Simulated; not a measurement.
# Collinear magnetic orders of GdSi2Ni2

Aim: find out whether GdSi2Ni2 carries moments, and which collinear order costs least.

Main program and level: unnamed code; PBEsol with U = 7.8 eV on Gd f; plane-wave spin-polarised DFT, collinear, default PAW files, self-consistent single point.

Report form: the programs' logs are mostly left out.

In doubt: couplings from runs with rigid moments are approximate, which bears on exchange couplings and what follows from them.

### Step 1. Set-up

It takes space group I4/mmm (No. 139, tetragonal). Conventional cell: a = 3.969 Å, b = 3.969 Å, c = 9.531 Å, α = 90.00°, β = 90.00°, γ = 90.00°. Nearest to Gd lie 10 Si at 3.06 to 3.54 Å and 8 Ni at 3.10 Å. Nearest to Si lie 4 Ni at 2.30 Å and 1 Si at 2.45 Å and 5 Gd at 3.06 to 3.54 Å. Ni has 4 Si at 2.30 Å and 4 Ni at 2.81 Å and 4 Gd at 3.10 Å nearest. Farther neighbours are not listed.

### Step 2. Order 1, typed as ferro +++

A self-consistent run from these starting moments shows which magnetic state they lead to.

All moments start parallel, the simplest order.

Contents of input.yaml:

```yaml
crystal:
  lattice:
    - [-1.98451764, 1.98451764, 4.7653204]
    - [1.98451764, -1.98451764, 4.7653204]
    - [1.98451764, 1.98451764, -4.7653204]
  atoms:
    - { symbol: Gd, position: [0.0, 0.0, 0.0], spin: 7.0 }
    - { symbol: Si, position: [0.62875996, 0.62875996, 0.0] }
    - { symbol: Si, position: [0.37124004, 0.37124004, 0.0] }
    - { symbol: Ni, position: [0.25, 0.75, 0.5], spin: 1.0 }
    - { symbol: Ni, position: [0.75, 0.25, 0.5], spin: 1.0 }
magnetization:
  spin_polarized: true
kpoints:
  mp_grid: { grid: [12, 12, 12] }
hamiltonian:
  xc: pbesol
  hubbard:
    sites: [{ species: Gd, l: f, u_eff: 7.8 }]
    projectors: ortho-atomic
scf:
  occupations: { method: fermi_dirac, width: 0.1 }
checkpoint:
  write: ground.run
  compress: false
  write_wavefunctions: false
  write_every: 100000
```

Command:

```bash
$ dft run input.yaml --threads 4 --pin off --max-ram 8192MiB --backend cpu --events-out ev --progress --plain --runs-dir out
```

Elapsed: 60 s, on 4 threads of Arm Neoverse V1, shared host; peak memory 1.1 GiB.

Site moment by atom:

| atom | site moment (μB) |
| --- | --- |
| Gd1 | 7.08 |
| Si2 | -0.01 |
| Si3 | -0.01 |
| Ni4 | 0.03 |
| Ni5 | 0.03 |

The run ends ferromagnetic, with moments up to 7.08 μB; some typed moments fell under 0.15 μB.

### Step 3. Run 2 (ferri ++−)

Opposed moments come next; the k mesh has the same density, so that energies compare.

input.yaml: that of step 2 with these lines changed.

```diff
@@ -10,3 +10,3 @@
     - { symbol: Ni, position: [0.25, 0.75, 0.5], spin: 1.0 }
-    - { symbol: Ni, position: [0.75, 0.25, 0.5], spin: 1.0 }
+    - { symbol: Ni, position: [0.75, 0.25, 0.5], spin: -1.0 }
 magnetization:
@@ -27 +27,6 @@
   write_every: 100000
+output:
+  write_density: true
+  write_potential: true
+  elf: true
+  volumetric_format: npy
```

Wall time 1.7 min (4 threads); peak memory 1.3 GiB; 6.5 min of CPU time.

Site moment by atom:

```csv
atom,site moment (μB)
Gd1,7.08
Si2,-0.01
Si3,-0.01
Ni4,0.03
Ni5,0.03
```

The run ends ferromagnetic, with moments up to 7.08 μB; some typed moments fell under 0.15 μB.

Spin density in the ac plane of the conventional cell at fractional y = 0.000, with atoms of Gd and Si and Ni within 0.2 Å of it.

Values in e/Å³, 24 rows by 14 columns, each cell a mean:
```
10  5  1  0  0  0  0  0  0  0  0  0  3  7
 2  1  0  0  0  0  0  0  0  0  0  0  0  1
 0  0  0  0  0  0  0  0  0  0  0  0  0  0
 0  0  0  0  0  0  0  0  0  0  0  0  0  0
 0  0  0  0  0  0  0  0  0  0  0  0  0  0
 0  0  0  0  0  0  0  0  0  0  0  0  0  0
 0  0  0  0  0  0  0  0  0  0  0  0  0  0
 0  0  0  0  0  0  0  0  0  0  0  0  0  0
 0  0  0  0  0  0  0  0  0  0  0  0  0  0
 0  0  0  0  0  0  0  0  0  0  0  0  0  0
 0  0  0  0  0  0  0  0  0  0  0  0  0  0
 0  0  0  0  0  0  0  0  0  0  0  0  0  0
 0  0  0  0  0  0  0  0  0  0  0  0  0  0
 0  0  0  0  0  0  0  0  0  0  0  0  0  0
 0  0  0  0  0  0  0  0  0  0  0  0  0  0
 0  0  0  0  0  0  0  0  0  0  0  0  0  0
 0  0  0  0  0  0  0  0  0  0  0  0  0  0
 0  0  0  0  0  0  0  0  0  0  0  0  0  0
 0  0  0  0  0  0  0  0  0  0  0  0  0  0
 0  0  0  0  0  0  0  0  0  0  0  0  0  0
 0  0  0  0  0  0  0  0  0  0  0  0  0  0
 0  0  0  0  0  0  0  0  0  0  0  0  0  0
 4  2  1  0  0  0  0  0  0  0  0  0  1  3
13  7  2  0  0  0  0  0  0  0  0  1  4 10
```
Columns run along a (4.0 Å), rows up along c (9.5 Å), edges of the conventional cell, whose origin can differ from the input's. Atoms in or near the plane, at fractional coordinates: Gd at (0.00, 0.00), Si at (0.00, 0.63), Si at (0.00, 0.37), Ni at (0.50, 0.25), Ni at (0.50, 0.75).

Valence density in the ac plane of the conventional cell at fractional y = 0.000, with atoms of Gd and Si and Ni within 0.2 Å of it. It is the smooth field of the valence electrons, not physical close to the nuclei.

Ten steps, logarithmic in the rise over the least value, from '0' (0 e/Å³) to '9' (44 e/Å³), each cell a mean:
```
66420000001356
44210000000134
11000000000011
00000111100000
00001356521000
00012699841000
01112589741111
00111234311110
00111011111100
00110000000100
11100000000011
11000000000011
11000000000011
01100000000011
00110000001100
00111111111110
01111356521111
00012699841100
00002589741000
00001234310000
00000011000000
22100000000112
55310000000245
76520000001357
```
Columns run along a (4.0 Å), rows up along c (9.5 Å), edges of the conventional cell, whose origin can differ from the input's. Atoms in or near the plane, at fractional coordinates: Gd at (0.00, 0.00), Si at (0.00, 0.63), Si at (0.00, 0.37), Ni at (0.50, 0.25), Ni at (0.50, 0.75).

ELF in the ac plane of the conventional cell at fractional y = 0.000, with atoms of Gd and Si and Ni within 0.2 Å of it. It is the smooth field of the valence electrons, not physical close to the nuclei.

Ten even steps from '0' (0.09) to '9' (0.81), each cell a mean:
```
69961011003898
98620123201479
33101222220023
00011111111100
11211233211121
44311367421244
56632356422565
24763222225763
33686322247742
33687533467743
77775422346777
99864211135789
98864311235789
55776433357765
32587433358742
33685211236852
35752233223664
55521367421355
33311256421233
00111122211110
00011221221000
65310233210246
99840012101699
38971001003896
```
Columns run along a (4.0 Å), rows up along c (9.5 Å), edges of the conventional cell, whose origin can differ from the input's. Atoms in or near the plane, at fractional coordinates: Gd at (0.00, 0.00), Si at (0.00, 0.63), Si at (0.00, 0.37), Ni at (0.50, 0.25), Ni at (0.50, 0.75).

### Step 4. Start 3: antiferro q=(0,1/2,0) +−+−+−

Wavevectors q are in fractions of the reciprocal vectors of the first cell as typed.

This order needs a doubled cell of 10 atoms.

input.yaml, the sections that differ from step 3:

```yaml
crystal:
  lattice:
    - [-1.98451764, 1.98451764, 4.7653204]
    - [3.96903528, -3.96903528, 9.5306408]
    - [1.98451764, 1.98451764, -4.7653204]
  atoms:
    - { symbol: Gd, position: [0.0, 0.0, 0.0], spin: 7.0 }
    - { symbol: Gd, position: [0.0, 0.5, 0.0], spin: -7.0 }
    - { symbol: Si, position: [0.62875996, 0.31437998, 0.0] }
    - { symbol: Si, position: [0.62875996, 0.81437998, 0.0] }
    - { symbol: Si, position: [0.37124004, 0.18562002, 0.0] }
    - { symbol: Si, position: [0.37124004, 0.68562002, 0.0] }
    - { symbol: Ni, position: [0.25, 0.375, 0.5], spin: 1.0 }
    - { symbol: Ni, position: [0.25, 0.875, 0.5], spin: -1.0 }
    - { symbol: Ni, position: [0.75, 0.125, 0.5], spin: 1.0 }
    - { symbol: Ni, position: [0.75, 0.625, 0.5], spin: -1.0 }
kpoints:
  mp_grid: { grid: [12, 6, 12] }
# magnetization, hamiltonian, scf, checkpoint: as in step 3
# output: removed
```

Wall time 6.5 min (4 threads); peak memory 5.1 GiB.

Residual by cycle:

cycle, log10 residual and a bar from the least value:
```
        1        1.2 ##############################
        2        1.0 ############################
        3       -0.2 #####################
        4       -0.3 #####################
        5       -1.1 ################
        6       -0.8 ##################
        7       -0.4 ####################
        8       -1.5 #############
        9       -2.1 ##########
       10       -2.0 ##########
       11       -3.7
```

The run was cut off at its time limit.

After 11 cycles the residual stands at 2.0e-4.

### Step 5. Run 4 (antiferro q=(0,0,1/2) +−+−−+)

This order needs a doubled cell of 10 atoms.

input.yaml, the sections that differ from step 4:

```yaml
crystal:
  lattice:
    - [-1.98451764, 1.98451764, 4.7653204]
    - [1.98451764, -1.98451764, 4.7653204]
    - [3.96903528, 3.96903528, -9.5306408]
  atoms:
    - { symbol: Gd, position: [0.0, 0.0, 0.0], spin: 7.0 }
    - { symbol: Gd, position: [0.0, 0.0, 0.5], spin: -7.0 }
    - { symbol: Si, position: [0.62875996, 0.62875996, 0.0] }
    - { symbol: Si, position: [0.62875996, 0.62875996, 0.5] }
    - { symbol: Si, position: [0.37124004, 0.37124004, 0.0] }
    - { symbol: Si, position: [0.37124004, 0.37124004, 0.5] }
    - { symbol: Ni, position: [0.25, 0.75, 0.25], spin: 1.0 }
    - { symbol: Ni, position: [0.25, 0.75, 0.75], spin: -1.0 }
    - { symbol: Ni, position: [0.75, 0.25, 0.25], spin: -1.0 }
    - { symbol: Ni, position: [0.75, 0.25, 0.75], spin: 1.0 }
kpoints:
  mp_grid: { grid: [12, 12, 6] }
# magnetization, hamiltonian, scf, checkpoint: as in step 4
```

It took 6.3 min on 4 threads; peak memory 4.8 GiB.

The run was cut off at its time limit.

The program's message: “Error: SIGTERM received: cancelled by the caller after 2 completed SCF iterations”

### Step 6. Order 5, typed as antiferro q=(0,1/2,0) +−+−−+

The cell is doubled to 10 atoms to hold this order.

input.yaml, the sections that differ from step 5:

```yaml
crystal:
  lattice:
    - [-1.98451764, 1.98451764, 4.7653204]
    - [3.96903528, -3.96903528, 9.5306408]
    - [1.98451764, 1.98451764, -4.7653204]
  atoms:
    - { symbol: Gd, position: [0.0, 0.0, 0.0], spin: 7.0 }
    - { symbol: Gd, position: [0.0, 0.5, 0.0], spin: -7.0 }
    - { symbol: Si, position: [0.62875996, 0.31437998, 0.0] }
    - { symbol: Si, position: [0.62875996, 0.81437998, 0.0] }
    - { symbol: Si, position: [0.37124004, 0.18562002, 0.0] }
    - { symbol: Si, position: [0.37124004, 0.68562002, 0.0] }
    - { symbol: Ni, position: [0.25, 0.375, 0.5], spin: 1.0 }
    - { symbol: Ni, position: [0.25, 0.875, 0.5], spin: -1.0 }
    - { symbol: Ni, position: [0.75, 0.125, 0.5], spin: -1.0 }
    - { symbol: Ni, position: [0.75, 0.625, 0.5], spin: 1.0 }
kpoints:
  mp_grid: { grid: [12, 6, 12] }
# magnetization, hamiltonian, scf, checkpoint: as in step 5
```

Wall time 6.5 min (4 threads); peak memory 4.6 GiB.

The run was cut off at its time limit.

### Step 7. Ranking

Lowest of the starts tried; no proof of the ground state; magnetic atoms are those with over 0.25 μB in the lowest state with moments; «order kept» is no where a typed moment turned over or fell under 0.15 μB. Ranking, by row:

```csv
typed order,final state,order kept,energy over the lowest (meV an atom),energy (meV a magnetic atom),largest moment (μB),net moment (μB a cell),atoms
ferri ++-,ferromagnetic,no,0,0,7.077,7.242,5
ferro +++,ferromagnetic,no,0,0,7.077,7.242,5
```

### Step 8. Summary of results

```
lowest of the finished runs       : ferromagnetic (typed ferri ++−)
largest site moment in that state : 7.08 μB
net moment a cell in that state   : 7.24 μB
```

**Reading.** Of the runs that finished, the ferromagnetic state from the start «ferri ++−» lies lowest, with moments up to 7.08 μB. A coupling run on the lowest state with moments reads a negative rotation (-3.0 meV a cell at q = (0.42, -0.42, 0.42) of its cell, a point of a coarse mesh), so another order, collinear or not, may lie lower; for orders in the ranking the self-consistent energies outweigh this reading. Not in the ranking, since the run did not finish: «antiferro q=(0,1/2,0) +−+−+−», «antiferro q=(0,0,1/2) +−+−−+» and «antiferro q=(0,1/2,0) +−+−−+». When it was cut, «antiferro q=(0,1/2,0) +−+−+−» had a Harris–Foulkes energy 0.43 meV an atom below the lowest ranked state, so the ranking may miss the ground state.

To bear in mind: Only free energies at a smearing of 0.1 eV are compared; with states at the Fermi level the differences shift at zero width. Only 1 distinct end states were reached, which is no proof of the ground state: further patterns and wavevectors are not in the ranking. The cell is a computed entry of a database, at its computed volume; whether it is the phase that this substance takes at low temperature was not checked, so the results belong to this structure alone. The 4f shell is half filled, so it carries no orbital moment to first order.

[Logs and program files are shortened in this print: banners, set-up blocks, solver, clock and traceback lines can be left out without a mark of their own.]

[Logs are printed without paths, hosts, clocks, repeated set-up lines and the standing remarks that a program may print on its own settings, such as how far it seeks lower states.]

[Hosts, paths, dates, database ids (printed as entryN), source tags and the programs' standing remarks are cut or masked in the printed files.]

[Where a cell is said to come from a database of computed structures, the database is the Materials Project.]
